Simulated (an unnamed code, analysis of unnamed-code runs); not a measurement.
**ScOF (P2_1/c): the host for defect calculations**

Aim: the runs on the perfect crystal ScOF (P2_1/c) that a defect calculation needs first.

Main program and level: unnamed code; plane-wave PAW DFT, r2SCAN; relaxation of the host's cell and atoms, in the first sound run; inputs show where later runs differ.

**1. The structure**

Symmetry: P2_1/c, No. 14, monoclinic system. The conventional cell has a = 5.184 Å, b = 5.156 Å, c = 5.250 Å, α = 90.00°, β = 99.86°, γ = 90.00°. Nearest to Sc lie 4 O at 2.07 to 2.14 Å and 3 F at 2.14 to 2.28 Å. Nearest to O lie 4 Sc at 2.07 to 2.14 Å. F has 3 Sc at 2.14 to 2.28 Å nearest. Farther neighbours and most contacts between anions are not listed.

**2. Host cell relaxation**

Lattice and positions are set free, within the symmetry that the program keeps.

The input, cell/input.yaml:

```yaml
crystal:
  lattice:
    - [5.1842765, 0.0, 0.0]
    - [0.0, 5.1559509, 0.0]
    - [-0.898973, 0.0, 5.1720209]
  atoms:
    - { symbol: Sc, position: [0.69218549, 0.47249164, 0.28775489] }
    - { symbol: Sc, position: [0.30781451, 0.97249164, 0.21224511] }
    - { symbol: Sc, position: [0.30781451, 0.52750836, 0.71224511] }
    - { symbol: Sc, position: [0.69218549, 0.02750836, 0.78775489] }
    - { symbol: O, position: [0.54410088, 0.74629338, 0.0121575] }
    - { symbol: O, position: [0.45589912, 0.24629338, 0.4878425] }
    - { symbol: O, position: [0.45589912, 0.25370662, 0.9878425] }
    - { symbol: O, position: [0.54410088, 0.75370662, 0.5121575] }
    - { symbol: F, position: [0.94311019, 0.32531447, 0.65783167] }
    - { symbol: F, position: [0.05688981, 0.82531447, 0.84216833] }
    - { symbol: F, position: [0.05688981, 0.67468553, 0.34216833] }
    - { symbol: F, position: [0.94311019, 0.17468553, 0.15783167] }
basis:
  ecutwfc: 500
  xc_grid: 2
hamiltonian:
  xc: r2scan
kpoints:
  mp_grid: { grid: [6, 6, 6] }
scf:
  occupations: { method: fixed }
  max_iter: 100
relax:
  f_tol: 0.005
  max_steps: 60
  cell: {}
output:
  forces: true
  stress: true
checkpoint:
  write: "../cell.run"
  compress: false
  write_wavefunctions: false
  write_every: 100000
```

Run with:

```bash
$ dft run input.yaml --threads 4 --pin off --max-ram 7536MiB --backend cpu --events-out ev --progress --plain --runs-dir out
```

Numbers of over 12 decimals in the logs are rounded to 6 here.

The program printed:

```text
[... repeated set-up lines and file paths are left out, and long positions are rounded to six places ...]
Engine: dft, x86_64-unknown-linux-gnu
Pseudopotentials: kind: paw
Pseudopotential: Sc, paw, valence charge 11, recommended cutoff 500 eV (meta_gga), Sc.paw
Pseudopotential: O, paw, valence charge 6, recommended cutoff 500 eV (meta_gga), O.paw
Pseudopotential: F, paw, valence charge 7, recommended cutoff 500 eV (meta_gga), F.paw
Functional definition: r2SCAN
  parameter k0 = 0.174
  parameter k1 = 0.065
  parameter a1 = 4.9479
  exchange = r2scan_x(k0 = k0, k1 = k1, a1 = a1)
  correlation = r2scan_c
Crystal: 12 atoms, lattice volume = 138.247 Å³
Basis set: ecut = 500 eV, 3533 PW (Γ), exchange–correlation on 80×80×80 points (8 copies of the dense FFT grid, shifted against one another)
Bands: 60, of which v1, the nominal top of the filled ones, is band 48 counted from 1 (47 counted from 0)
Symmetry: 4 space group operations
Space group: P21/c (ITA 14), of the structure as read, at distance tolerance 5.2e-5 Å
k-points: 80 of 216
Non-local potential: Sc, projectors of the file, l = 0: 3, l = 1: 2, l = 2: 3, l = 3: 1
Non-local potential: O, projectors of the file, l = 0: 2, l = 1: 2, l = 2: 1
Non-local potential: F, projectors of the file, l = 0: 2, l = 1: 2, l = 2: 1
PAW form: soft (Blöchl's): semilocal exchange-correlation on the pseudo side does not see the compensation charge
PAW frozen core: Sc, regenerated for the run's functional (the file was generated under x = pbe(κ = 0.804, μ = 0.219515), c = pbe(β = 0.066725))
PAW frozen core: O, regenerated for the run's functional (the file was generated under x = pbe(κ = 0.804, μ = 0.219515), c = pbe(β = 0.066725))
PAW frozen core: F, regenerated for the run's functional (the file was generated under x = pbe(κ = 0.804, μ = 0.219515), c = pbe(β = 0.066725))
PAW one-centre angular grid: Sc, 590 points (default); XC on 160 Gauss nodes
PAW one-centre angular grid: O, 302 points (default); XC on 160 Gauss nodes
PAW one-centre angular grid: F, 302 points (default); XC on 160 Gauss nodes
Initial density: superposition of atomic densities (neutral atoms: chi_scale 0, normalization atom), corrected by the library's trained network
Initial wavefunctions: pseudopotential atomic-orbital guess
Functional: x = r2scan, c = r2scan; τ floored in thin density (d = 2e-4 eV/Å³)
SCF iter   1: F=—  HF=-14102.485148 eV  |F-HF|=—  |Δ(HF+E_count)|=         —  Δρ=1.57e-2  dr2=3.64e-1  dr2_τ=5.03e-1  ethr=1.77e-3  ⟨swp⟩=3.1  Hψ=15538  notcnv=0  defer=568
preconditioner: auto → Resta (q_TF=auto, 2.567 Å⁻¹)  ε∞=3.5  [insulator: Δε(μ)=5.341 eV  Ē_g=18.874 eV  n_scr=36 (ndim 8)  ℏωp=29.6 eV  f_vac=0.066  ε∞_Penn≈3.5]
SCF iter   2: F=—  HF=-14102.716104 eV  |F-HF|=—  |Δ(HF+E_count)|=   2.31e-1  Δρ=6.28e-3  dr2=2.33e-2  dr2_τ=1.08e-2  ethr=3.79e-4  ⟨swp⟩=2.5  Hψ=8066  notcnv=0  defer=692
SCF iter   3: F=—  HF=-14102.713738 eV  |F-HF|=—  |Δ(HF+E_count)|=   2.37e-3  Δρ=2.68e-3  dr2=5.82e-3  dr2_τ=7.31e-4  ethr=2.43e-5  ⟨swp⟩=2.1  Hψ=6733  notcnv=0  defer=560
automatic band count: iteration 3 solves 57 bands in place of 60: the levels show a gap, and the empty bands left out lie too high to hold charge; the band table lists the bands solved (type scf.n_extra_bands for more)
SCF iter   4: F=—  HF=-14102.713181 eV  |F-HF|=—  |Δ(HF+E_count)|=   5.57e-4  Δρ=6.42e-4  dr2=4.72e-4  dr2_τ=9.15e-5  ethr=6.06e-6  ⟨swp⟩=3.0  Hψ=7848  notcnv=0  defer=560
SCF iter   5: F=—  HF=-14102.713188 eV  |F-HF|=—  |Δ(HF+E_count)|=   7.12e-6  Δρ=2.99e-4  dr2=7.93e-5  dr2_τ=1.17e-5  ethr=4.92e-7  ⟨swp⟩=2.0  Hψ=6970  notcnv=0  defer=560
SCF iter   6: F=—  HF=-14102.713177 eV  |F-HF|=—  |Δ(HF+E_count)|=   1.07e-5  Δρ=6.19e-5  dr2=5.90e-6  dr2_τ=4.63e-7  ethr=8.26e-8  ⟨swp⟩=2.0  Hψ=6970  notcnv=0  defer=376
SCF iter   7: F=—  HF=-14102.713178 eV  |F-HF|=—  |Δ(HF+E_count)|=   7.99e-7  Δρ=2.14e-5  dr2=6.92e-7  dr2_τ=4.48e-8  ethr=6.15e-9  ⟨swp⟩=2.0  Hψ=7238  notcnv=0  defer=389
SCF iter   8: F=-14102.713178 eV  HF=-14102.713178 eV  |F-HF|=1.79e-8  |Δ(HF+E_count)|=   9.12e-9  Δρ=4.69e-6  dr2=3.09e-8  dr2_τ=2.36e-9  ethr=1.04e-10  ⟨swp⟩=4.9  Hψ=14986  notcnv=0
SCF 1 converged in 8 iterations: F = -14102.713178 eV  dr2 = 3.09e-8
  greatest PAW one-centre occupation: 0.998 electrons in one spin orbital (limit 2), on the Sc atom at site 3 (counted from 0), in its partial waves of l = 0
relax step   1: F+E_penalty+E_count = -14102.71317799 eV  Δ(F+E_penalty+E_count) = +0.000e0 eV  max|allowed force component| = 6.936e-2 eV/Å  Δτ_max = 0.0000 Å  P = -1.256 GPa  Ω = 138.247 Å³  (8 SCF iters, dr2 threshold 1.00e-7 eV, accepted)
[... the SCF cycles and remarks between the steps are left out from here to the last step ...]
relax step   2: F+E_penalty+E_count = -14102.71801759 eV  Δ(F+E_penalty+E_count) = -4.840e-3 eV  max|allowed force component| = 7.560e-3 eV/Å  Δτ_max = 0.0023 Å  P = -0.242 GPa  Ω = 137.437 Å³  energy of the carried Pulay correction = +7.388e-4 eV  (6 SCF iters, dr2 threshold 1.20e-6 eV, accepted)
relax step   3: F+E_penalty+E_count = -14102.71843555 eV  Δ(F+E_penalty+E_count) = -4.180e-4 eV  max|allowed force component| = 5.381e-3 eV/Å  Δτ_max = 0.0024 Å  P = +0.028 GPa  Ω = 137.203 Å³  energy of the carried Pulay correction = +9.527e-4 eV  (5 SCF iters, dr2 threshold 2.32e-7 eV, accepted)
relax step   4: F+E_penalty+E_count = -14102.71850007 eV  Δ(F+E_penalty+E_count) = -6.453e-5 eV  max|allowed force component| = 4.594e-3 eV/Å  Δτ_max = 0.0038 Å  P = +0.026 GPa  Ω = 137.208 Å³  energy of the carried Pulay correction = +9.476e-4 eV  (5 SCF iters, dr2 threshold 4.06e-8 eV, accepted)
relax step   5: F+E_penalty+E_count = -14102.71856550 eV  Δ(F+E_penalty+E_count) = -6.543e-5 eV  max|allowed force component| = 2.908e-3 eV/Å  Δτ_max = 0.0059 Å  P = +0.007 GPa  Ω = 137.221 Å³  energy of the carried Pulay correction = +9.362e-4 eV  (5 SCF iters, dr2 threshold 3.06e-8 eV, accepted)
Initial wavefunctions: pseudopotential atomic-orbital guess (no wavefunctions were taken with the density)
iter 1 solved again at ethr=8.44e-9 eV; its pass at ethr=3.10e-3 eV (dr2=8.10e-6 eV) is discarded
SCF iter   1: F=—  HF=-14102.717624 eV  |F-HF|=—  |Δ(HF+E_count)|=         —  Δρ=3.35e-5  dr2=1.77e-7  dr2_τ=7.15e-7  ethr=8.44e-9  ⟨swp⟩=3.5  Hψ=29055  notcnv=0  defer=800
SCF iter   2: F=—  HF=-14102.717625 eV  |F-HF|=—  |Δ(HF+E_count)|=   4.10e-7  Δρ=1.71e-5  dr2=5.19e-8  dr2_τ=6.17e-8  ethr=1.85e-10  ⟨swp⟩=2.0  Hψ=6252  notcnv=0  defer=800
SCF iter   3: F=—  HF=-14102.717625 eV  |F-HF|=—  |Δ(HF+E_count)|=   7.27e-8  Δρ=4.46e-6  dr2=1.28e-8  dr2_τ=3.16e-9  ethr=5.41e-11  ⟨swp⟩=2.0  Hψ=6873  notcnv=0  defer=800
SCF iter   4: F=—  HF=-14102.717625 eV  |F-HF|=—  |Δ(HF+E_count)|=   1.50e-9  Δρ=7.34e-7  dr2=4.56e-10  dr2_τ=6.27e-11  ethr=1.33e-11  ⟨swp⟩=2.0  Hψ=6875  notcnv=0  defer=800
SCF iter   5: F=-14102.717625 eV  HF=-14102.717625 eV  |F-HF|=2.91e-11  |Δ(HF+E_count)|=  8.91e-11  Δρ=2.99e-7  dr2=9.68e-11  dr2_τ=1.26e-11  ethr=1.00e-12  ⟨swp⟩=4.0  Hψ=14944  notcnv=0
SCF 6 converged in 5 iterations: F = -14102.717625 eV  dr2 = 9.68e-11
relax step   6: F+E_penalty+E_count = -14102.71762459 eV  Δ(F+E_penalty+E_count) = +9.409e-4 eV  max|allowed force component| = 2.875e-3 eV/Å  Δτ_max = 0.0000 Å  P = +0.012 GPa  Ω = 137.221 Å³  stress off target by 4.13e-2 GPa  SCF on the basis re-selected at this cell (its energy is not comparable with the rows above)  (5 SCF iters)
basis re-selected at this cell: Δ(F+E_penalty+E_count) = +9.409e-4 eV, ΔP = +0.005 GPa vs the last step (what re-selecting the basis moved, of the pressure what is left beyond the Pulay correction that the steps carried, after the strain that the cell walked [...]
SCF converged after 5 iterations
Free energy (F): -14102.717625 eV
Harris-Foulkes:  -14102.717625 eV  (|F-HF|=2.91e-11)
Internal energy: -14102.717625 eV  (E = F + TS)
E sigma→0 (E₀):  -14102.717625 eV
Fermi energy:    7.060117 eV
--- Per-component energies (eV) ---
  E_band       = -808.611178
  E_kinetic    = 2599.186478
  E_local      = -6572.127088  (includes V_loc(G=0)·N_el)
  E_nonlocal   = 787.481788
  E_hartree    = 2326.057081
  E_xc         = -1024.831365
  E_vxc        = -1472.830672  (∫ρ·V_xc dr)
  E_paw        = -5302.596976  (= ΣΔE_a)
  E_vpaw       = -901.681157  (= ΣTr[D̂ρ^β])
  E_aug_tail   = 0.008263  (compensation charges beyond the density's cutoff)
  E_vtau       = 99.236731  (kinetic-family band-sum trace: ∫τ·v_τ [+ j·A + Jᵃ·Aᵃ] dr)
  E_ewald      = -6914.688509
  E_core_change = -1.207297  (= ΣΔE_core)
  E_smearing   = -0.000000  (= −TS)
  E_closure    = -0.000000  (closes the sum)
  Σ components = -14102.717625   (vs F -14102.717625, Δ=0.00e0)
--- Forces (eV/Å), atoms counted from 1 ---
  atom   1  Sc     0.00165720    -0.00027482    -0.00050076
  atom   2  Sc    -0.00165720    -0.00027482     0.00050076
  atom   3  Sc    -0.00165720     0.00027482     0.00050076
  atom   4  Sc     0.00165720     0.00027482    -0.00050076
  atom   5  O      0.00112443     0.00065612     0.00110836
  atom   6  O     -0.00112443     0.00065612    -0.00110836
  atom   7  O     -0.00112443    -0.00065612    -0.00110836
  atom   8  O      0.00112443    -0.00065612     0.00110836
  atom   9  F      0.00287460     0.00078083     0.00166339
  atom  10  F     -0.00287460     0.00078083    -0.00166339
  atom  11  F     -0.00287460    -0.00078083    -0.00166339
  atom  12  F      0.00287460    -0.00078083     0.00166339
  max |Σ_I F_I| component: 8.67e-19 eV/Å
--- Stress (GPa, compression-positive) ---
       -0.022366       0.000000       0.005966
        0.000000       0.041322       0.000000
        0.005967       0.000000       0.017884
  P = ⅓ Tr σ = 0.0123 GPa (0.123 kbar)
--- Relaxed structure (5 steps of the walk, 5 accepted, 1 SCFs on fresh bases) ---
  F+E_penalty+E_count = -14102.71762459 eV   max|allowed force component| = 2.875e-3 eV/Å   (the final SCF, on the basis selected at the relaxed cell)
  cell:  # Å, volume = 137.2206 Å³
    - [5.169126, 0.0, 0.00140622]
    - [0.0, 5.144932, 0.0]
    - [-0.894943, 0.0, 5.159433]
  atoms:
    - { symbol: Sc, position: [0.691856, 0.472524, 0.287695] }
    - { symbol: Sc, position: [0.308144, 0.972524, 0.212305] }
    - { symbol: Sc, position: [0.308144, 0.527476, 0.712305] }
    - { symbol: Sc, position: [0.691856, 0.027476, 0.787695] }
    - { symbol: O, position: [0.544092, 0.746211, 0.012312] }
    - { symbol: O, position: [0.455908, 0.246211, 0.487688] }
    - { symbol: O, position: [0.455908, 0.253789, 0.987688] }
    - { symbol: O, position: [0.544092, 0.753789, 0.512312] }
    - { symbol: F, position: [0.942414, 0.327312, 0.659383] }
    - { symbol: F, position: [0.057586, 0.827312, 0.840617] }
    - { symbol: F, position: [0.057586, 0.672688, 0.340617] }
    - { symbol: F, position: [0.942414, 0.172688, 0.159383] }
```

Elapsed: 86 s, on 4 threads of Intel Xeon Platinum 8259CL at 2.50GHz (Skylake/Cascade Lake), shared host; peak memory 1.2 GiB.

Relaxation path:

```csv
step,energy less that of the first step (eV),largest force component (eV/Å),pressure (GPa),volume (Å³)
1,0.0000,0.0694,-1.26,138.25
2,-0.0048,0.0076,-0.24,137.44
3,-0.0053,0.0054,0.03,137.20
4,-0.0053,0.0046,0.03,137.21
5,-0.0054,0.0029,0.01,137.22
6*,-0.0044,0.0029,0.01,137.22
```

Relaxation steps marked * repeat the geometry before them on a plane-wave basis chosen anew for their cell, so energy and pressure can jump there.

Forces are held to the 4 operations that the run works with; a distortion that breaks them can't arise in this run.

```csv
cell as run,before,after,change
a (Å),5.184,5.169,-0.3 %
b (Å),5.156,5.145,-0.2 %
c (Å),5.250,5.236,-0.2 %
β (°),99.86,99.82,-0.0 %
volume (Å³/atom),11.52,11.44,-0.7 %
```

The atoms that moved most (Å, as changes of fractional coordinates times the final cell):

```csv
atom,dx,dy,dz,length
F12,-0.005,-0.010,0.008,0.014
F10,0.005,0.010,-0.008,0.014
F11,0.005,-0.010,-0.008,0.014
F9,-0.005,0.010,0.008,0.014
```

This step gave:

```
pressure : 0.01228 GPa
```

The relaxation ends with a largest force component of 0.0029 eV/Å and a pressure of 0.01 GPa.

**3. Primitive cell on a dense mesh**

A dense mesh gives the host's converged energy, against which the supercell's sampling is tested.

This step: plane-wave PAW DFT, r2SCAN; single point of the host's primitive cell on a dense mesh (unnamed code).

The input, dense/input.yaml:

```yaml
crystal:
  lattice:
    - [5.1691255776, 0.0, 0.0014062208]
    - [0.0, 5.1449317639, 0.0]
    - [-0.8949428767, 0.0, 5.1594328921]
  atoms:
    - { symbol: Sc, position: [0.6918556185, 0.4725237177, 0.2876945939] }
    - { symbol: Sc, position: [0.3081443815, 0.9725237177, 0.2123054061] }
    - { symbol: Sc, position: [0.3081443815, 0.5274762823, 0.7123054061] }
    - { symbol: Sc, position: [0.6918556185, 0.0274762823, 0.7876945939] }
    - { symbol: O, position: [0.5440919117, 0.7462106556, 0.0123117844] }
    - { symbol: O, position: [0.4559080883, 0.2462106556, 0.4876882156] }
    - { symbol: O, position: [0.4559080883, 0.2537893444, 0.9876882156] }
    - { symbol: O, position: [0.5440919117, 0.7537893444, 0.5123117844] }
    - { symbol: F, position: [0.9424142544, 0.3273119353, 0.6593833345] }
    - { symbol: F, position: [0.0575857456, 0.8273119353, 0.8406166655] }
    - { symbol: F, position: [0.0575857456, 0.6726880647, 0.3406166655] }
    - { symbol: F, position: [0.9424142544, 0.1726880647, 0.1593833345] }
basis:
  ecutwfc: 500
  xc_grid: 2
hamiltonian:
  xc: r2scan
kpoints:
  mp_grid: { grid: [6, 6, 6] }
scf:
  occupations: { method: fermi_dirac, width: 0.01 }
  max_iter: 80
```

The program printed:

```text
[...]
Crystal: 12 atoms, lattice volume = 137.221 Å³
Basis set: ecut = 500 eV, 3521 PW (Γ), exchange–correlation on 80×80×80 points (8 copies of the dense FFT grid, shifted against one another)
Bands: 60, of which v1, the nominal top of the filled ones, is band 48 counted from 1 (47 counted from 0)
Symmetry: 4 space group operations
[...]
k-points: 80 of 216
[...]
SCF iter   1: F=—  HF=-14102.485344 eV  |F-HF|=—  |Δ(HF+E_count)|=         —  Δρ=1.57e-2  dr2=3.59e-1  dr2_τ=5.10e-1  ethr=1.77e-3  ⟨swp⟩=5.1  Hψ=17391  notcnv=0  defer=47
[...]
SCF iter   8: F=-14102.717625 eV  HF=-14102.717625 eV  |F-HF|=1.85e-8  |Δ(HF+E_count)|=   2.06e-8  Δρ=4.77e-6  dr2=3.18e-8  dr2_τ=2.48e-9  ethr=1.43e-10  ⟨swp⟩=3.0  Hψ=10599  notcnv=0
SCF 1 converged in 8 iterations: F = -14102.717625 eV  dr2 = 3.18e-8
[...]
SCF converged after 8 iterations
Free energy (F): -14102.717625 eV
[...]
Internal energy: -14102.717625 eV  (E = F + TS)
E sigma→0 (E₀):  -14102.717625 eV
Fermi energy:    9.592946 eV
[...]
```

Elapsed: 15 s, on 4 threads; peak memory 1.1 GiB; 58 s of CPU time.

In the SCF lines HF is the Harris–Foulkes energy and dr2 the Hartree energy of the density residual, in eV; the loop may stop once dr2 is under the threshold and the program's other checks hold. Hψ counts applications of the Hamiltonian.

[end of part 1 of 3]

[Logs are printed without paths, hosts, clocks, repeated set-up lines and the standing remarks that a program may print on its own settings, such as how far it seeks lower states.]

[Hosts, paths, dates, database ids (printed as entryN), source tags and the programs' standing remarks are cut or masked in the printed files.]

[Runs of the host that timed out are not shown.]

[For some hosts the program warned that the k-mesh of the response run may be too coarse for force constants and the static dielectric constant; such warnings are not always shown.]
